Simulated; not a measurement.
## O_i (8-fold void) (−2) in a 81-atom cell of Li2O (Fm-3m)

How does the lattice of Li2O (Fm-3m) respond to O_i (8-fold void) at charge −2, and which states lie at the filling edge? The model is a cell of 81 host atoms with 1 O put in.

Main program and level: unnamed code; plane-wave PAW DFT, PBEsol; relaxation and single points of a defect supercell at fixed charge in a uniform background.

## (1) Starting point

The cell holds 82 atoms: 54 Li and 28 O. Its edges and angles: a = 9.712 Å, b = 9.712 Å, c = 9.712 Å, α = 60.0°, β = 60.0°, γ = 60.0°. It derives from Li2O (space group Fm-3m). Nearest the centre at fractional (0.167, 0.833, 0.833): O82 at 0.00 Å, Li16 at 1.98 Å, Li53 at 1.98 Å, Li22 at 1.98 Å, Li26 at 1.98 Å, Li20 at 1.98 Å, Li79 at 1.98 Å, Li8 at 1.98 Å. The cell carries charge −2.

The host's dielectric constants go in as inputs: 2.94 for the electrons alone, 7.44 with the ions, from a response run on this crystal (DFPT, PBEsol) at that run's own cell.

The cell's shortest repeat is 9.7 Å.

The run is spin-polarised, with the moment locked to 2 μB.

## (2) Relaxing the atoms, PBEsol

Random displacements of about 0.05 Å break the site symmetry at the start, so that the relaxation can reach a distorted minimum if there is one. Forces are taken at one point at (¼, ¼, ¼). The cell holds 2 electrons more than the neutral one, with a uniform background that keeps it neutral on the whole. The moment is locked at 2 μB to get this spin state; other moments, where tried, are runs of their own.

File qm2_M2.relax/input.yaml:

```yaml
crystal:
  lattice:
    - [0.0, 6.86718926, 6.86718926]
    - [6.86718926, 0.0, 6.86718926]
    - [6.86718926, 6.86718926, 0.0]
  atoms:
    - { symbol: Li, position: [0.25, 0.25, 0.25] }
    - { symbol: Li, position: [0.08333333, 0.08333333, 0.08333333] }
    - { symbol: O, position: [0.0, 0.0, 0.0] }
    - { symbol: Li, position: [0.25, 0.25, 0.58333333] }
    - { symbol: Li, position: [0.08333333, 0.08333333, 0.41666667] }
    - { symbol: O, position: [0.0, 0.0, 0.33333333] }
    - { symbol: Li, position: [0.25, 0.25, 0.91666667] }
    - { symbol: Li, position: [0.08333333, 0.08333333, 0.75] }
    - { symbol: O, position: [0.0, 0.0, 0.66666667] }
    - { symbol: Li, position: [0.25, 0.58333333, 0.25] }
    - { symbol: Li, position: [0.08333333, 0.41666667, 0.08333333] }
    - { symbol: O, position: [0.0, 0.33333333, 0.0] }
    - { symbol: Li, position: [0.25, 0.58333333, 0.58333333] }
    - { symbol: Li, position: [0.08333333, 0.41666667, 0.41666667] }
    - { symbol: O, position: [0.0, 0.33333333, 0.33333333] }
    - { symbol: Li, position: [0.25, 0.58333333, 0.91666667] }
    - { symbol: Li, position: [0.08333333, 0.41666667, 0.75] }
    - { symbol: O, position: [0.0, 0.33333333, 0.66666667] }
    - { symbol: Li, position: [0.25, 0.91666667, 0.25] }
    - { symbol: Li, position: [0.08333333, 0.75, 0.08333333] }
    - { symbol: O, position: [0.0, 0.66666667, 0.0] }
    - { symbol: Li, position: [0.25, 0.91666667, 0.58333333] }
    - { symbol: Li, position: [0.08333333, 0.75, 0.41666667] }
    - { symbol: O, position: [0.0, 0.66666667, 0.33333333] }
    - { symbol: Li, position: [0.25, 0.91666667, 0.91666667] }
    - { symbol: Li, position: [0.08333333, 0.75, 0.75] }
    - { symbol: O, position: [0.0, 0.66666667, 0.66666667] }
    - { symbol: Li, position: [0.58333333, 0.25, 0.25] }
    - { symbol: Li, position: [0.41666667, 0.08333333, 0.08333333] }
    - { symbol: O, position: [0.33333333, 0.0, 0.0] }
    - { symbol: Li, position: [0.58333333, 0.25, 0.58333333] }
    - { symbol: Li, position: [0.41666667, 0.08333333, 0.41666667] }
    - { symbol: O, position: [0.33333333, 0.0, 0.33333333] }
    - { symbol: Li, position: [0.58333333, 0.25, 0.91666667] }
    - { symbol: Li, position: [0.41666667, 0.08333333, 0.75] }
    - { symbol: O, position: [0.33333333, 0.0, 0.66666667] }
    - { symbol: Li, position: [0.58333333, 0.58333333, 0.25] }
    - { symbol: Li, position: [0.41666667, 0.41666667, 0.08333333] }
    - { symbol: O, position: [0.33333333, 0.33333333, 0.0] }
    - { symbol: Li, position: [0.58333333, 0.58333333, 0.58333333] }
    - { symbol: Li, position: [0.41666667, 0.41666667, 0.41666667] }
    - { symbol: O, position: [0.33333333, 0.33333333, 0.33333333] }
    - { symbol: Li, position: [0.58333333, 0.58333333, 0.91666667] }
    - { symbol: Li, position: [0.41666667, 0.41666667, 0.75] }
    - { symbol: O, position: [0.33333333, 0.33333333, 0.66666667] }
    - { symbol: Li, position: [0.58333333, 0.91666667, 0.25] }
    - { symbol: Li, position: [0.41666667, 0.75, 0.08333333] }
    - { symbol: O, position: [0.33333333, 0.66666667, 0.0] }
    - { symbol: Li, position: [0.58333333, 0.91666667, 0.58333333] }
    - { symbol: Li, position: [0.41666667, 0.75, 0.41666667] }
    - { symbol: O, position: [0.33333333, 0.66666667, 0.33333333] }
    - { symbol: Li, position: [0.58333333, 0.91666667, 0.91666667] }
    - { symbol: Li, position: [0.41666667, 0.75, 0.75] }
    - { symbol: O, position: [0.33333333, 0.66666667, 0.66666667] }
    - { symbol: Li, position: [0.91666667, 0.25, 0.25] }
    - { symbol: Li, position: [0.75, 0.08333333, 0.08333333] }
    - { symbol: O, position: [0.66666667, 0.0, 0.0] }
    - { symbol: Li, position: [0.91666667, 0.25, 0.58333333] }
    - { symbol: Li, position: [0.75, 0.08333333, 0.41666667] }
    - { symbol: O, position: [0.66666667, 0.0, 0.33333333] }
    - { symbol: Li, position: [0.91666667, 0.25, 0.91666667] }
    - { symbol: Li, position: [0.75, 0.08333333, 0.75] }
    - { symbol: O, position: [0.66666667, 0.0, 0.66666667] }
    - { symbol: Li, position: [0.91666667, 0.58333333, 0.25] }
    - { symbol: Li, position: [0.75, 0.41666667, 0.08333333] }
    - { symbol: O, position: [0.66666667, 0.33333333, 0.0] }
    - { symbol: Li, position: [0.91666667, 0.58333333, 0.58333333] }
    - { symbol: Li, position: [0.75, 0.41666667, 0.41666667] }
    - { symbol: O, position: [0.66666667, 0.33333333, 0.33333333] }
    - { symbol: Li, position: [0.91666667, 0.58333333, 0.91666667] }
    - { symbol: Li, position: [0.75, 0.41666667, 0.75] }
    - { symbol: O, position: [0.66666667, 0.33333333, 0.66666667] }
    - { symbol: Li, position: [0.91666667, 0.91666667, 0.25] }
    - { symbol: Li, position: [0.75, 0.75, 0.08333333] }
    - { symbol: O, position: [0.66666667, 0.66666667, 0.0] }
    - { symbol: Li, position: [0.91666667, 0.91666667, 0.58333333] }
    - { symbol: Li, position: [0.75, 0.75, 0.41666667] }
    - { symbol: O, position: [0.66666667, 0.66666667, 0.33333333] }
    - { symbol: Li, position: [0.91666667, 0.91666667, 0.91666667] }
    - { symbol: Li, position: [0.75, 0.75, 0.75] }
    - { symbol: O, position: [0.66666667, 0.66666667, 0.66666667] }
    - { symbol: O, position: [0.166667, 0.833333, 0.833333] }
  host:
    repeats: [3, 3, 3]
    atoms:
      - { symbol: Li, position: [0.75, 0.75, 0.75] }
      - { symbol: Li, position: [0.25, 0.25, 0.25] }
      - { symbol: O, position: [0.0, 0.0, 0.0] }
total_charge: -2
basis:
  ecutwfc: 420
  xc_grid: 2
hamiltonian:
  xc: pbesol
  pseudopotentials: { kind: paw, paw: { folder: soft_1 }, xc_functional: pbe }
kpoints:
  mp_grid: { grid: [1, 1, 1], shift: [0.25, 0.25, 0.25] }
magnetization:
  spin_polarized: true
  initial_magnetization: 2
  spin_locking: { lock_magnetization: hard }
scf:
  occupations: { method: fixed }
  max_iter: 60
output:
  forces: true
  charged_corrections:
    epsilon: 2.94
    static_epsilon: 7.44
    defect_position: [0.166667, 0.833333, 0.833333]
relax:
  f_tol: 0.02
  max_steps: 80
  random_displacement: { amplitude: 0.05, seed: 9348 }
checkpoint:
  write: "../qm2_M2.relax.run"
  compress: false
  write_wavefunctions: true
  write_every: 100000
```

On the command line:

```sh
$ dft run input.yaml --threads 4 --pin off --max-ram 7536MiB --backend cpu --events-out ev --progress --plain --runs-dir out
```

Numbers of over 12 decimals in the logs are rounded to 6 here.

What it wrote:

```text
[... repeated set-up lines and file paths are left out, and long positions are rounded to six places ...]
Engine: dft, aarch64-unknown-linux-gnu
Pseudopotentials: kind: paw
Pseudopotential: Li, paw, valence charge 3, recommended cutoff 420 eV (normal), soft_1/Li.paw
Pseudopotential: O, paw, valence charge 6, recommended cutoff 420 eV (normal), soft_1/O.paw
Functional definition: PBEsol
  exchange = pbesol_x
  correlation = pbesol_c
Crystal: 82 atoms, lattice volume = 647.690 Å³
Basis set: ecut = 420 eV, 12627 PW (Γ), exchange–correlation on 144×144×144 points (8 copies of the dense FFT grid, shifted against one another)
Bands: 249, of which v1, the nominal top of the filled ones, is band 166 counted from 1 (165 counted from 0)
Symmetry: 1 space group operations
k-points: 1
Non-local potential: Li, projectors of the file, l = 0: 3, l = 1: 2, l = 2: 1
Non-local potential: O, projectors of the file, l = 0: 2, l = 1: 2, l = 2: 1
PAW form: soft (Blöchl's): semilocal exchange-correlation on the pseudo side does not see the compensation charge
PAW frozen core: O, regenerated for the run's functional, and the local potential with it (the file was generated under x = pbe(κ = 0.804, μ = 0.219515), c = pbe(β = 0.066725))
PAW one-centre angular grid: Li, 110 points (default); XC on 64 Gauss nodes
PAW one-centre angular grid: O, 110 points (default); XC on 64 Gauss nodes
Initial density: superposition of atomic densities (chi_scale 0.1, normalization cell, long waves kept (reshape's long-wave potential 0.39 eV rms))
Starting moments: Σ|m| = 2 μB on 82 of 82 sites
Initial wavefunctions: pseudopotential atomic-orbital guess
Functional: x = pbesol(κ = 0.804, μ = 0.123457), c = pbesol(β = 0.046)
SCF iter   1: F=—  HF=-26726.064598 eV  |F-HF|=—  |Δ(HF+E_count)|=         —  Δρ=3.28e-2 (↑2.32e-2 ↓3.28e-2)  dr2=1.11e1  dr2_m=6.45e-1  M=2.000 μB ∫|m|=2.003 μB  β_m=0.30  ethr=3.10e-3  ⟨swp⟩=4.0  Hψ=1526  notcnv=0  defer=152
preconditioner: auto → Resta (q_TF=auto, 2.441 Å⁻¹)  ε∞=3.0  [insulator: Δε(μ)=0.061 eV  Ē_g=15.365 eV  n_scr=168 (ndim 8)  ℏωp=21.8 eV  f_vac=0.000  ε∞_Penn≈3.0]
spin=Collinear: Resta preconditioning applied to the charge; magnetization (m = ρ↑ − ρ↓) channel mixes plain (no charge-response kernel on spin).
SCF iter   2: F=—  HF=-26725.437320 eV  |F-HF|=—  |Δ(HF+E_count)|=   6.27e-1  Δρ=2.18e-2 (↑1.65e-2 ↓2.18e-2)  dr2=5.25e0  dr2_m=3.66e-1  M=2.000 μB ∫|m|=2.010 μB  β_m=0.58  ethr=3.10e-3  ⟨swp⟩=2.0  Hψ=526  notcnv=0  defer=160
SCF iter   3: F=—  HF=-26727.143521 eV  |F-HF|=—  |Δ(HF+E_count)|=    1.71e0  Δρ=1.04e-2 (↑6.95e-3 ↓1.04e-2)  dr2=1.29e0  dr2_m=6.28e-2  M=2.000 μB ∫|m|=2.064 μB  β_m=0.57  ethr=1.58e-3  ⟨swp⟩=2.5  Hψ=692  notcnv=0  defer=159
SCF iter   4: F=—  HF=-26727.108530 eV  |F-HF|=—  |Δ(HF+E_count)|=   3.50e-2  Δρ=2.60e-3 (↑2.00e-3 ↓2.60e-3)  dr2=9.64e-2  dr2_m=3.88e-3  M=2.000 μB ∫|m|=2.118 μB  β_m=0.54  ethr=3.89e-4  ⟨swp⟩=2.0  Hψ=553  notcnv=0  defer=160
SCF iter   5: F=—  HF=-26727.113302 eV  |F-HF|=—  |Δ(HF+E_count)|=   4.77e-3  Δρ=1.99e-3 (↑8.89e-4 ↓1.99e-3)  dr2=2.68e-2  dr2_m=4.48e-3  M=2.000 μB ∫|m|=2.125 μB  β_m=0.65  ethr=2.90e-5  ⟨swp⟩=2.0  Hψ=698  notcnv=0  defer=162
SCF iter   6: F=—  HF=-26727.127961 eV  |F-HF|=—  |Δ(HF+E_count)|=   1.47e-2  Δρ=9.73e-4 (↑5.39e-4 ↓9.73e-4)  dr2=8.50e-3  dr2_m=8.80e-4  M=2.000 μB ∫|m|=2.134 μB  β_m=0.61  ethr=8.08e-6  ⟨swp⟩=2.0  Hψ=547  notcnv=0  defer=162
SCF iter   7: F=—  HF=-26727.129684 eV  |F-HF|=—  |Δ(HF+E_count)|=   1.72e-3  Δρ=5.55e-4 (↑1.23e-4 ↓5.55e-4)  dr2=1.35e-3  dr2_m=4.62e-4  M=2.000 μB ∫|m|=2.140 μB  β_m=0.72  ethr=2.56e-6  ⟨swp⟩=2.0  Hψ=550  notcnv=0  defer=162
SCF iter   8: F=—  HF=-26727.129854 eV  |F-HF|=—  |Δ(HF+E_count)|=   1.70e-4  Δρ=3.77e-4 (↑7.20e-5 ↓3.77e-4)  dr2=5.75e-4  dr2_m=2.14e-4  M=2.000 μB ∫|m|=2.141 μB  β_m=0.86  ethr=4.07e-7  ⟨swp⟩=2.0  Hψ=540  notcnv=0  defer=162
SCF iter   9: F=—  HF=-26727.129934 eV  |F-HF|=—  |Δ(HF+E_count)|=   7.92e-5  Δρ=2.22e-4 (↑1.19e-4 ↓2.22e-4)  dr2=4.32e-4  dr2_m=5.01e-5  M=2.000 μB ∫|m|=2.142 μB  β_m=0.72  ethr=1.73e-7  ⟨swp⟩=2.0  Hψ=547  notcnv=0  defer=162
SCF iter  10: F=—  HF=-26727.129875 eV  |F-HF|=—  |Δ(HF+E_count)|=   5.88e-5  Δρ=8.40e-5 (↑1.66e-5 ↓8.40e-5)  dr2=2.91e-5  dr2_m=1.10e-5  M=2.000 μB ∫|m|=2.142 μB  β_m=0.86  ethr=1.30e-7  ⟨swp⟩=2.0  Hψ=546  notcnv=0  defer=162
SCF iter  11: F=—  HF=-26727.129880 eV  |F-HF|=—  |Δ(HF+E_count)|=   5.17e-6  Δρ=2.62e-5 (↑1.63e-5 ↓2.62e-5)  dr2=6.66e-6  dr2_m=6.71e-7  M=2.000 μB ∫|m|=2.141 μB  β_m=0.77  ethr=3.01e-9  ⟨swp⟩=4.0  Hψ=1045  notcnv=0
SCF iter  12: F=—  HF=-26727.129879 eV  |F-HF|=—  |Δ(HF+E_count)|=   5.49e-7  Δρ=2.18e-5 (↑9.77e-6 ↓2.18e-5)  dr2=3.16e-6  dr2_m=6.10e-7  M=2.000 μB ∫|m|=2.141 μB  β_m=0.72  ethr=2.00e-9  ⟨swp⟩=3.0  Hψ=948  notcnv=0
SCF iter  13: F=—  HF=-26727.129879 eV  |F-HF|=—  |Δ(HF+E_count)|=   2.37e-7  Δρ=1.41e-5 (↑2.60e-6 ↓1.41e-5)  dr2=7.34e-7  dr2_m=3.04e-7  M=2.000 μB ∫|m|=2.141 μB  β_m=0.86  ethr=9.52e-10  ⟨swp⟩=3.0  Hψ=910  notcnv=0
SCF iter  14: F=-26727.129879 eV  HF=-26727.129879 eV  |F-HF|=4.12e-7  |Δ(HF+E_count)|=   1.48e-7  Δρ=8.76e-6 (↑4.70e-6 ↓8.76e-6)  dr2=5.92e-7  dr2_m=8.84e-8  M=2.000 μB ∫|m|=2.141 μB  ethr=2.21e-10  ⟨swp⟩=3.0  Hψ=918  notcnv=0
SCF 1 converged in 14 iterations: F = -26727.129879 eV  dr2 = 5.92e-7
  greatest PAW one-centre occupation: 1.000 electrons in one spin orbital (limit 2), on the Li atom at site 15 (counted from 0), in its partial waves of l = 0
relax step   1: F+E_penalty+E_count = -26727.12987898 eV  Δ(F+E_penalty+E_count) = +0.000e0 eV  max|allowed force component| = 3.593e0 eV/Å  Δτ_max = 0.0000 Å  (14 SCF iters, dr2 threshold 1.00e-5 eV, accepted)
[... the SCF cycles and remarks between the steps are left out from here to the last step ...]
relax step   2: F+E_penalty+E_count = -26729.30853669 eV  Δ(F+E_penalty+E_count) = -2.179e0 eV  max|allowed force component| = 1.578e0 eV/Å  Δτ_max = 0.1481 Å  (9 SCF iters, dr2 threshold 1.00e-4 eV, accepted)
relax step   3: F+E_penalty+E_count = -26729.72745417 eV  Δ(F+E_penalty+E_count) = -4.189e-1 eV  max|allowed force component| = 1.046e0 eV/Å  Δτ_max = 0.2000 Å  (7 SCF iters, dr2 threshold 1.00e-4 eV, accepted)
relax step   4: F+E_penalty+E_count = -26730.03172056 eV  Δ(F+E_penalty+E_count) = -3.043e-1 eV  max|allowed force component| = 2.736e-1 eV/Å  Δτ_max = 0.2000 Å  (9 SCF iters, dr2 threshold 1.00e-4 eV, accepted)
relax step   5: F+E_penalty+E_count = -26729.87238797 eV  Δ(F+E_penalty+E_count) = +1.593e-1 eV  max|allowed force component| = 3.303e-1 eV/Å  Δτ_max = 0.0895 Å  (8 SCF iters, dr2 threshold 5.12e-6 eV, rejected (line search))
relax step   6: F+E_penalty+E_count = -26730.08270462 eV  Δ(F+E_penalty+E_count) = -5.098e-2 eV  max|allowed force component| = 6.306e-2 eV/Å  Δτ_max = 0.0440 Å  (10 SCF iters, accepted)
relax step   7: F+E_penalty+E_count = -26730.08516886 eV  Δ(F+E_penalty+E_count) = -2.464e-3 eV  max|allowed force component| = 2.315e-2 eV/Å  Δτ_max = 0.0111 Å  (8 SCF iters, accepted)
SCF iter   1: F=—  HF=-26730.085245 eV  |F-HF|=—  |Δ(HF+E_count)|=         —  Δρ=2.99e-4 (↑1.55e-4 ↓2.99e-4)  dr2=5.93e-4  dr2_m=1.01e-4  M=2.000 μB ∫|m|=2.132 μB  β_m=0.30  ethr=1.94e-6  ⟨swp⟩=4.0  Hψ=905  notcnv=0  defer=162
SCF iter   2: F=—  HF=-26730.085290 eV  |F-HF|=—  |Δ(HF+E_count)|=   4.46e-5  Δρ=2.14e-4 (↑1.11e-4 ↓2.14e-4)  dr2=3.00e-4  dr2_m=5.46e-5  M=2.000 μB ∫|m|=2.132 μB  β_m=0.65  ethr=1.78e-7  ⟨swp⟩=1.5  Hψ=515  notcnv=0  defer=152
SCF iter   3: F=—  HF=-26730.085377 eV  |F-HF|=—  |Δ(HF+E_count)|=   8.74e-5  Δρ=7.27e-5 (↑4.96e-5 ↓7.27e-5)  dr2=9.13e-5  dr2_m=2.80e-6  M=2.000 μB ∫|m|=2.132 μB  β_m=0.54  ethr=9.05e-8  ⟨swp⟩=2.0  Hψ=614  notcnv=0  defer=152
SCF iter   4: F=—  HF=-26730.086038 eV  |F-HF|=—  |Δ(HF+E_count)|=   6.61e-4  Δρ=1.51e-5 (↑1.35e-5 ↓1.51e-5)  dr2=4.81e-6  dr2_m=2.35e-7  M=2.000 μB ∫|m|=2.132 μB  β_m=0.64  ethr=2.75e-8  ⟨swp⟩=2.0  Hψ=570  notcnv=0  defer=152
SCF iter   5: F=—  HF=-26730.086038 eV  |F-HF|=—  |Δ(HF+E_count)|=   8.58e-9  Δρ=8.99e-6 (↑8.68e-6 ↓8.99e-6)  dr2=1.62e-6  dr2_m=4.62e-8  M=2.000 μB ∫|m|=2.132 μB  β_m=0.61  ethr=1.45e-9  ⟨swp⟩=2.0  Hψ=570  notcnv=0  defer=152
iter 6 did not close the SCF: its close was put off for a magnetic moment that had not settled (scf_convergence_deferred on its scf_iter line)
SCF iter   6: F=-26730.086038 eV  HF=-26730.086038 eV  |F-HF|=1.95e-8  |Δ(HF+E_count)|=   1.52e-7  Δρ=2.22e-6 (↑1.35e-6 ↓2.22e-6)  dr2=3.77e-8  dr2_m=5.88e-9  M=2.000 μB ∫|m|=2.132 μB  β_m=0.72  ethr=3.01e-11  ⟨swp⟩=2.0  Hψ=1320  notcnv=0
SCF iter   7: F=-26730.086038 eV  HF=-26730.086038 eV  |F-HF|=6.01e-9  |Δ(HF+E_count)|=   3.47e-8  Δρ=1.03e-6 (↑9.17e-7 ↓1.03e-6)  dr2=1.84e-8  dr2_m=1.50e-9  M=2.000 μB ∫|m|=2.132 μB  ethr=1.14e-11  ⟨swp⟩=1.0  Hψ=1076  notcnv=0
SCF 8 converged in 7 iterations: F = -26730.086038 eV  dr2 = 1.84e-8
relax step   8: F+E_penalty+E_count = -26730.08603785 eV  Δ(F+E_penalty+E_count) = -8.690e-4 eV  max|allowed force component| = 1.179e-2 eV/Å  Δτ_max = 0.0057 Å  (7 SCF iters, accepted)
NSCF: frozen V_eff on 1 k-points
the band table was solved once a step of the walk had ended and its energy, with any forces and stress, was formed, with the checks that follow a solve (2393 applications of the Hamiltonian). They found nothing against the state; [...]
SCF converged after 7 iterations
Stability checked in part: among states of this total moment the steps that led to this state did not find it unstable. No probe was made; neither looks for a lower state of another moment (fixed_total_moment; see scf.lower_state_search)
Magnetization: 2.0000 μB (167.0000 up, 165.0000 down)
Absolute magnetization: 2.1363 μB (∫|ρ↑−ρ↓|, with the PAW one-centre terms)
Spin contamination: 0.0044 ħ² per cell (⟨S²⟩ above its minimum at these occupations)
Per-site moments (μB) at R_I (Å): [(0.00461293, 0.817131), (0.00256432, 0.771778), (-0.00061992, 0.769506), [... 79 left out ...]
Free energy (F): -26730.086038 eV
Harris-Foulkes:  -26730.086038 eV  (|F-HF|=6.01e-9)
Internal energy: -26730.086038 eV  (E = F + TS)
E sigma→0 (E₀):  -26730.086038 eV
Fermi energy:    6.390398 (↑ 8.345717, ↓ 3.987988) eV
--- Per-component energies (eV) ---
  E_band       = -4587.917775
  E_kinetic    = 5731.659382
  E_local      = -15829.858880  (includes V_loc(G=0)·N_el)
  E_nonlocal   = 446.941090
  E_hartree    = 5218.286134
  E_xc         = -2533.592644
  E_vxc        = -3262.120923  (∫ρ·V_xc dr)
  E_paw        = -5623.685847  (= ΣΔE_a)
  E_vpaw       = -2111.148000  (= ΣTr[D̂ρ^β])
  E_aug_tail   = 0.037338  (compensation charges beyond the density's cutoff)
  E_ewald      = -14140.860673
  E_core_change = 0.988062  (= ΣΔE_core)
  E_smearing   = -0.000000  (= −TS)
  E_closure    = -0.000000  (closes the sum)
  E_deformation_potential = -35.815987  (in the stress; not in F)
  Σ components = -26730.086038   (vs F -26730.086038, Δ=0.00e0)
--- Forces (eV/Å), atoms counted from 1 ---
  atom   1  Li    -0.00235912    -0.00020497     0.00084535
  atom   2  Li     0.00513937    -0.00084363    -0.00122934
  [... 5 atoms left out ...]
  atom   8  Li     0.00083183    -0.00210492     0.01178861
  [... 7 atoms left out ...]
  atom  16  Li    -0.00564331    -0.00259675    -0.01169754
  [... 3 atoms left out ...]
  atom  20  Li    -0.00482038    -0.00528618    -0.00133142
  [... 1 atom left out ...]
  atom  22  Li     0.00604850     0.00505568     0.00141743
  [... 2 atoms left out ...]
  atom  25  Li     0.00649640     0.00067999     0.00900895
  atom  26  Li    -0.00903282     0.00091953    -0.00893231
  [... 26 atoms left out ...]
  atom  53  Li     0.00709010    -0.00065041    -0.00059821
  atom  54  O      0.00217762    -0.00143254    -0.00553614
  [... 24 atoms left out ...]
  atom  79  Li    -0.00857278    -0.00119597     0.00258401
  [... 2 atoms left out ...]
  atom  82  O      0.00109602    -0.00094850     0.00057499
  max |Σ_I F_I| component: 1.40e-5 eV/Å
--- Charged-cell corrections in eV (Makov–Payne, q = -2.000 e, ε = 7.440) ---
  F (periodic)     = -26730.086038  (uncorrected; the corrections below are reported, never added to it)
  E_corr1          = +1.292189  (monopole, q²α_M/2εL)
  F Makov-Payne    = -26728.793849  (F + E_corr1; no measured alignment; for a localised charge, not one spread in a band: unchecked)
  no potential alignment in this run, which stands beside a crystal: run the host's input off dft write-host-input, and read the two finished runs by dft place-levels (neither reads a slab, a wire or a sheet, whose cell leaves a vacuum)
--- Band table (eV) ---
  k-point 0 ↑: bands = ["-39.3141", "-39.2517", "-39.2434", "-39.2421", [... 241 left out ...] "16.3330", "16.3410", "16.4397", "16.5008"]
  k-point 0 ↓: bands = ["-39.3079", "-39.2452", "-39.2376", "-39.2361", [... 241 left out ...] "16.4288", "16.4411", "16.5254", "16.6127"]
--- Relaxed structure (8 steps of the walk, 7 accepted, 0 SCFs on fresh bases) ---
  F+E_penalty+E_count = -26730.08603785 eV   max|allowed force component| = 1.179e-2 eV/Å
  atoms:
    - { symbol: Li, position: [0.249622, 0.249640, 0.250227] }
    - { symbol: Li, position: [0.080565, 0.085618, 0.085818] }
    [... 5 atoms left out ...]
    - { symbol: Li, position: [0.079771, 0.074479, 0.756619] }
    [... 7 atoms left out ...]
    - { symbol: Li, position: [0.252446, 0.592164, 0.911307] }
    [... 3 atoms left out ...]
    - { symbol: Li, position: [0.088149, 0.755364, 0.076816] }
    [... 1 atom left out ...]
    - { symbol: Li, position: [0.244124, 0.911318, 0.590793] }
    [... 2 atoms left out ...]
    - { symbol: Li, position: [0.244004, 0.910069, 0.919726] }
    - { symbol: Li, position: [0.088214, 0.756665, 0.747901] }
    [... 26 atoms left out ...]
    - { symbol: Li, position: [0.408323, 0.747129, 0.755340] }
    - { symbol: O, position: [0.351376, 0.649285, 0.648801] }
    [... 24 atoms left out ...]
    - { symbol: Li, position: [0.923895, 0.919458, 0.912379] }
    [... 2 atoms left out ...]
    - { symbol: O, position: [0.166120, 0.833317, 0.833814] }
```

Run time: 2 min. Hardware: 4 threads of Arm Neoverse V2, shared host; peak memory 2 GiB; 7.6 min of CPU time.

[end of part 1 of 2]

[Logs are printed without paths, hosts, clocks, repeated set-up lines and the standing remarks that a program may print on its own settings, such as how far it seeks lower states.]

[Hosts, paths, dates, database ids (printed as entryN), source tags and the programs' standing remarks are cut or masked in the printed files.]

[A defect's name tells the site on which it was built; relaxed atoms can leave that site.]

[For some hosts the program warned that the k-mesh of the response run may be too coarse for force constants and the static dielectric constant; such warnings are not shown here.]
